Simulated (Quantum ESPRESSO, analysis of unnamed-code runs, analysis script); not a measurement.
## Where Mg_Sn puts its levels in SnO2 (P4_2/mnm) (Quantum ESPRESSO)

At which Fermi levels does Mg_Sn in SnO2 (P4_2/mnm) change its charge? Model: a cell of 72 host atoms with 1 Sn taken out and 1 Mg put in.

Calculated with Quantum ESPRESSO 7.5; Quantum ESPRESSO plane-wave DFT, PBEsol, GBRV 1.5 PBEsol potentials.

### 1. Starting point

The cell holds 72 atoms: 23 Sn, 48 O and 1 Mg. Cell: a = 9.545 Å, b = 9.545 Å, c = 9.642 Å, α = 90.0°, β = 90.0°, γ = 90.0°. It derives from SnO2 (space group P4_2/mnm). Nearest the centre at fractional (0.500, 0.500, 0.667): Mg68 at 0.00 Å, O18 at 2.07 Å, O71 at 2.07 Å, O28 at 2.07 Å, O45 at 2.07 Å, O34 at 2.07 Å, O51 at 2.07 Å, Sn62 at 3.21 Å.

As a file:

```
CELL_PARAMETERS angstrom
9.54511 0.00000 0.00000
0.00000 9.54511 0.00000
0.00000 0.00000 9.64163
ATOMIC_POSITIONS crystal
Sn 0.25000 0.25000 0.16667
Sn 0.00000 0.00000 0.00000
O 0.09685 0.40315 0.16667
O 0.40315 0.09685 0.16667
O 0.15315 0.15315 0.00000
O 0.34685 0.34685 0.00000
Sn 0.25000 0.25000 0.50000
Sn 0.00000 0.00000 0.33333
O 0.09685 0.40315 0.50000
O 0.40315 0.09685 0.50000
O 0.15315 0.15315 0.33333
O 0.34685 0.34685 0.33333
Sn 0.25000 0.25000 0.83333
Sn 0.00000 0.00000 0.66667
O 0.09685 0.40315 0.83333
O 0.40315 0.09685 0.83333
O 0.15315 0.15315 0.66667
O 0.34685 0.34685 0.66667
Sn 0.25000 0.75000 0.16667
Sn 0.00000 0.50000 0.00000
O 0.09685 0.90315 0.16667
O 0.40315 0.59685 0.16667
O 0.15315 0.65315 0.00000
O 0.34685 0.84685 0.00000
Sn 0.25000 0.75000 0.50000
Sn 0.00000 0.50000 0.33333
O 0.09685 0.90315 0.50000
O 0.40315 0.59685 0.50000
O 0.15315 0.65315 0.33333
O 0.34685 0.84685 0.33333
Sn 0.25000 0.75000 0.83333
Sn 0.00000 0.50000 0.66667
O 0.09685 0.90315 0.83333
O 0.40315 0.59685 0.83333
O 0.15315 0.65315 0.66667
O 0.34685 0.84685 0.66667
Sn 0.75000 0.25000 0.16667
Sn 0.50000 0.00000 0.00000
O 0.59685 0.40315 0.16667
O 0.90315 0.09685 0.16667
O 0.65315 0.15315 0.00000
O 0.84685 0.34685 0.00000
Sn 0.75000 0.25000 0.50000
Sn 0.50000 0.00000 0.33333
O 0.59685 0.40315 0.50000
O 0.90315 0.09685 0.50000
O 0.65315 0.15315 0.33333
O 0.84685 0.34685 0.33333
Sn 0.75000 0.25000 0.83333
Sn 0.50000 0.00000 0.66667
O 0.59685 0.40315 0.83333
O 0.90315 0.09685 0.83333
O 0.65315 0.15315 0.66667
O 0.84685 0.34685 0.66667
Sn 0.75000 0.75000 0.16667
Sn 0.50000 0.50000 0.00000
O 0.59685 0.90315 0.16667
O 0.90315 0.59685 0.16667
O 0.65315 0.65315 0.00000
O 0.84685 0.84685 0.00000
Sn 0.75000 0.75000 0.50000
Sn 0.50000 0.50000 0.33333
O 0.59685 0.90315 0.50000
O 0.90315 0.59685 0.50000
O 0.65315 0.65315 0.33333
O 0.84685 0.84685 0.33333
Sn 0.75000 0.75000 0.83333
Mg 0.50000 0.50000 0.66667
O 0.59685 0.90315 0.83333
O 0.90315 0.59685 0.83333
O 0.65315 0.65315 0.66667
O 0.84685 0.84685 0.66667
```

The host's dielectric constants go in as inputs: (4.58, 4.58, 4.84) along x, y and z for the electrons alone, (13.34, 13.34, 10.15) along x, y and z with the ions, from a response run on this crystal (DFPT, PBEsol, ph.x of Quantum ESPRESSO) at that run's own cell.

The cell's shortest repeat is 9.5 Å.

### 2. Quantum ESPRESSO: the charge states

Each charge needs its own total energy at its own relaxed structure. These runs start from structures relaxed at a lower cutoff in the same cell. A uniform background keeps charged cells neutral.

Method: Quantum ESPRESSO plane-wave DFT, PBEsol, GBRV 1.5 PBEsol potentials. One state in full; the table below says how the others differ.

pw.in reads:

```
&CONTROL
  calculation = 'relax'
  prefix = 'pwscf'
  outdir = './tmp'
  pseudo_dir = './pseudo'
  tprnfor = .true.
  disk_io = 'low'
  nstep = 70
  forc_conv_thr = 0.00097
  etot_conv_thr = 0.0001
/
&SYSTEM
  ibrav = 0
  nat = 72
  ntyp = 3
  ecutwfc = 40
  ecutrho = 324
  nbnd = 315
  occupations = 'fixed'
  tot_charge = -2
  nosym = .true.
/
&ELECTRONS
  conv_thr = 7d-08
  electron_maxstep = 100
  mixing_beta = 0.5
/
&IONS
  ion_dynamics = 'bfgs'
/
ATOMIC_SPECIES
Sn   118.7100 sn_pbesol_v1.4.uspp.F.UPF
O     15.9990 o_pbesol_v1.2.uspp.F.UPF
Mg    24.3050 mg_pbesol_v1.4.uspp.F.UPF
CELL_PARAMETERS angstrom
   9.5451098352    0.0000000000    0.0000000000
   0.0000000000    9.5451098352    0.0000000000
   0.0000000000    0.0000000000    9.6416253861
ATOMIC_POSITIONS crystal
Sn     0.2489712718    0.2491407387    0.1665926797
Sn    -0.0001489207   -0.0001777911   -0.0011198687
[... 15 atom lines left out ...]
O      0.3460219003    0.3453195636    0.6665052482
[... 9 atom lines left out ...]
O      0.4020702672    0.5975091286    0.4979395294
[... 5 atom lines left out ...]
O      0.4021528638    0.5974411245    0.8355957579
[... 1 atom line left out ...]
O      0.3452952520    0.8493962404    0.6665437742
[... 8 atom lines left out ...]
O      0.5978126524    0.4026685693    0.4976873006
[... 5 atom lines left out ...]
O      0.5969327030    0.4017435691    0.8355118141
[... 1 atom line left out ...]
O      0.6546694658    0.1504970275    0.6666264976
O      0.8489915215    0.3455644286    0.6668300099
[... 1 atom line left out ...]
Sn     0.4998098816    0.4997763748   -0.0045738707
[... 5 atom lines left out ...]
Sn     0.4998701512    0.4998556551    0.3379933364
[... 5 atom lines left out ...]
Mg     0.4997692788    0.4999464397    0.6665573253
[... 2 atom lines left out ...]
O      0.6538353188    0.6546345512    0.6666373978
O      0.8485257581    0.8484655058    0.6665292202
K_POINTS crystal
1
0.25 0.25 0.25 1.0
```

pp_potential.in reads:

```
&INPUTPP
  prefix = 'pwscf'
  outdir = './tmp'
  filplot = 'potential.dat'
  plot_num = 11
/
&PLOT
  nfile = 1
  filepp(1) = 'potential.dat'
  iflag = 3
  output_format = 6
  fileout = 'potential.cube'
/
```

Command:

```
$ OMP_NUM_THREADS=1 mpirun -n 4 pw.x -in pw.in > pw.out
$ OMP_NUM_THREADS=1 mpirun -n 4 pp.x -in pp_potential.in > pp_potential.out
```

The log of the run:

```text
[shortened: banners, details of potentials and solvers, and blank lines are left out]
     one sub-group per band group will be used
     scalapack distributed-memory algorithm (size of sub-group:  2*  2 procs)
     bravais-lattice index     =            0
     lattice parameter (alat)  =      18.0376  a.u.
     unit-cell volume          =    5928.0071 (a.u.)^3
     number of atoms/cell      =           72
     number of atomic types    =            3
     number of electrons       =       622.00
     number of Kohn-Sham states=          315
     kinetic-energy cutoff     =      40.0000  Ry
     charge density cutoff     =     324.0000  Ry
     scf convergence threshold =      7.0E-08
     mixing beta               =       0.5000
     number of iterations used =            8  plain     mixing
     energy convergence thresh.=      1.0E-04
     force convergence thresh. =      9.7E-04
     Exchange-correlation= SLA  PW   PSX  PSC
                           (   1   4  10   8   0   0   0)
     nstep                     =           70
     crystal axes: (cart. coord. in units of alat)
               a(1) = (   1.000000   0.000000   0.000000 )
               a(2) = (   0.000000   1.000000   0.000000 )
               a(3) = (   0.000000   0.000000   1.010112 )
     PseudoPot. # 1 for Sn read from file:
     sn_pbesol_v1.4.uspp.F.UPF
     Pseudo is Ultrasoft + core correction, Zval = 14.0
[...]
PseudoPot. # 2 for O  read from file:
     o_pbesol_v1.2.uspp.F.UPF
     Pseudo is Ultrasoft + core correction, Zval =  6.0
[...]
PseudoPot. # 3 for Mg read from file:
     mg_pbesol_v1.4.uspp.F.UPF
     Pseudo is Ultrasoft, Zval = 10.0
[...]
Forces acting on atoms (cartesian axes, Ry/au):
     atom    1 type  1   force =     0.00017182   -0.00026333   -0.00031618
[...]
Total force =     0.007017     Total SCF correction =     0.000125
[...]
number of scf cycles    =   1
     number of bfgs steps    =   0
     energy             new  =   -5327.5950482576 Ry
     new trust radius        =       0.0016752745 bohr
[...]
ATOMIC_POSITIONS (crystal)
Sn               0.2489807975        0.2491261397        0.1665753263
[...]
Self-consistent Calculation
     iteration #  1     ecut=    40.00 Ry     beta= 0.50
     total energy              =   -5327.59508676 Ry
     estimated scf accuracy    <       0.00000604 Ry
     iteration #  2     ecut=    40.00 Ry     beta= 0.50
[...]
total energy              =   -5327.59508792 Ry
     estimated scf accuracy    <       0.00000012 Ry
     iteration #  4     ecut=    40.00 Ry     beta= 0.50
[...]
k = 0.2500 0.2500 0.2475 ( 25318 PWs)   bands (ev):
   -62.6252 -29.6050 -29.6040 -29.5896 -12.2327 -12.1945 -12.0986 -12.0889
[...]
highest occupied, lowest unoccupied level (ev):     8.9132   10.9753
!    total energy              =   -5327.59508796 Ry
     estimated scf accuracy    <       0.00000002 Ry
[...]
convergence has been achieved in   4 iterations
     Forces acting on atoms (cartesian axes, Ry/au):
     atom    1 type  1   force =     0.00006601   -0.00022146   -0.00004658
[...]
Total force =     0.004699     Total SCF correction =     0.000272
[...]
bfgs converged in   2 scf cycles and   1 bfgs steps
[...]
End of BFGS Geometry Optimization
     Final energy             =   -5327.5950879556 Ry
[...]
ATOMIC_POSITIONS (crystal)
Sn               0.2489807975        0.2491261397        0.1665753263
[...]
JOB DONE.
```

Run time: 5.6 min. Hardware: 4 MPI ranks of Arm Neoverse V2, shared host; peak memory 3.2 GiB.

The runs, on 4 MPI ranks of Arm Neoverse V2, shared host:

```csv
charge,moment held (μB),k-points,occupations,outcome,force calls,largest force component (eV/Å),time
−2,no spin,"one point at (¼, ¼, ¼)",fixed,converged,2,0.024,5.6 min
0,no spin,"one point at (¼, ¼, ¼)",fixed,converged,3,0.014,11 min
−1,1,"one point at (¼, ¼, ¼)",fixed,converged,2,0.020,13 min
0,2,"one point at (¼, ¼, ¼)",fixed,converged,3,0.020,24 min
```

### 3. Corrections and levels

A charged cell interacts with its periodic copies and the background. The energy of a point charge, screened by the host's static dielectric constant, removes the leading part. The potential at far atoms (Gaussian weight of 0.7 Å), less the host's and less the model's, gives a shift, which enters times the charge.

The host is the defect-free supercell at the same k-points; band edges come from the unit cell, dense mesh. Chemical potentials: Mg (hcp), O (O2 molecule) and Sn (alpha-Sn (diamond)), in the same program.

Quantum ESPRESSO, by state, in eV:

```csv
charge,moment (μB),"energy over the host, electrons at the valence top",point-charge term,shift at far sites,its spread,correction
−2,0,461.144,0.696,-0.151,0.127,0.997
0,0,461.767,0.000,-0.280,0.083,0.000
−1,1,461.361,0.174,-0.209,0.091,0.383
0,2,461.870,0.000,-0.272,0.065,0.000
```

Potentials at atomic sites for charge −2, some of the atoms:

```csv
atom,"distance from the model charge, at the starting site (Å)",potential less the host's (eV),point-charge model (eV)
O71,2.082,0.780,0.520
O34,2.095,0.842,0.408
O53,3.648,-0.220,0.070
Sn61,3.692,-0.211,0.025
O59,3.837,-0.244,-0.044
O15,4.279,-0.350,-0.018
O63,4.282,-0.354,-0.019
Sn50,4.772,-0.382,0.018
O30,4.867,-0.334,-0.116
O22,4.992,0.017,-0.106
O60,5.667,-0.214,-0.154
Sn26,5.754,-0.435,-0.125
Sn55,5.888,-0.377,-0.158
O3,6.237,-0.428,-0.163
Sn8,7.469,-0.334,-0.180
```

Levels between the charges obtained, the lowest state of each, in eV from the valence top:

```csv
level,corrected,uncorrected
(0/−1),-0.024,-0.406
(−1/−2),0.397,-0.217
```

Limit set by the element alone; other compounds of these elements are not counted. Chemical potentials from the elements' reference states: O 0.00 eV, Sn -5.26 eV, Mg 0.00 eV. Formation energy by charge state (O-rich; gap 0.90 eV):

```csv
charge,at valence top (eV),at conduction bottom (eV),correction included (eV)
0,-3.24,-3.24,0.00
−1,-3.26,-4.17,0.38
−2,-2.86,-4.67,1.00
```

Fermi level (eV), lowest formation energy (eV) and a bar from the least value:
```
     0.00      -3.26 ##############################
     0.08      -3.34 ############################
     0.16      -3.43 ###########################
     0.25      -3.51 #########################
     0.33      -3.59 #######################
     0.41      -3.69 #####################
     0.49      -3.85 #################
     0.58      -4.02 ##############
     0.66      -4.18 ##########
     0.74      -4.34 #######
     0.82      -4.51 ###
     0.90      -4.67
```

Limit set by the element alone; other compounds of these elements are not counted. Chemical potentials from the elements' reference states: Sn 0.00 eV, O -2.63 eV, Mg 0.00 eV. Formation energy by charge state (Sn-rich; gap 0.90 eV):

```csv
charge,at valence top (eV),at conduction bottom (eV),correction included (eV)
0,2.03,2.03,0.00
−1,2.00,1.10,0.38
−2,2.40,0.59,1.00
```

(Fermi level (eV), lowest formation energy (eV)): (0.00, 2.00), (0.08, 1.92), (0.16, 1.84), (0.25, 1.76), (0.33, 1.67), (0.41, 1.58), (0.49, 1.41), (0.58, 1.25), (0.66, 1.08), (0.74, 0.92), (0.82, 0.76), (0.90, 0.59)

### 4. Results

```
gap of the host                                                                                             : 0.90 eV
formation energy at charge minus 2, Fermi level at the valence top, the exchanged atoms from their elements : 2.40 eV
```

What this shows: With Quantum ESPRESSO, Mg_Sn has (0/−1) at -0.02 (just under the valence top) and (−1/−2) at 0.40 eV from the valence top, in doubt (see the remarks), in a gap of 0.90 eV (charges −2 to 0 were run). The largest correction, 0.997 eV at charge −2, is 0.696 eV from the point charge and 0.302 eV from the shift. Of the steps between neighbouring charges, (0/−1) (-0.02 eV) lies outside the gap. Where such a step puts a carrier into a host band, it costs more at these k-points than at the band edge (no band-filling term is applied), and its value means little; where the carrier stays bound, the too small gap or a large relaxation puts the step outside. (−1/−2) stands at 0.40 eV corrected and at 0.06 eV with the shift of the neutral cell alone; the second value is within 0.18 eV of a band edge or past it. The correction assumes a bound carrier. (0/−1) lies within 0.15 eV of a band edge, inside the error of the method. At charge −1 and 0 the lowest empty level stands within 0.1 eV of the host's valence top or under it, so that hole isn't clearly bound. The potential shift scatters over the far sites; times the charge that is up to 0.25 eV, a measure of how far the corrections hold. Under O-rich conditions the lowest formation energy of the charges run is negative for Fermi levels from 0.00 to 0.90 eV. The foreign element is taken from its own standard phase; compounds that it forms with the host's elements would lower its chemical potential, for oxides and fluorides by several eV, and raise these energies as much. Where the chemical potentials rest on the O2 molecule, as in the limit rich in that element, it is taken at 0 K, with no correction of the binding and no zero-point energy. Limits: one k-point off the zone centre stands for the whole zone; PBEsol makes the gap too small and tends to spread out bound carriers; spin–orbit coupling, which can matter with heavy atoms, is left out.

[Logs are printed without paths, hosts, clocks, repeated set-up lines and the standing remarks that a program may print on its own settings, such as how far it seeks lower states.]

[Hosts, paths, dates, database ids (printed as entryN), source tags and the programs' standing remarks are cut or masked in the printed files.]

[Where a table of states has a column of steps, it counts the stored structures, which are thinned; the runs took as many ionic steps or more.]

[For some hosts the program warned that the k-mesh of the response run may be too coarse for force constants and the static dielectric constant; such warnings are not shown here.]
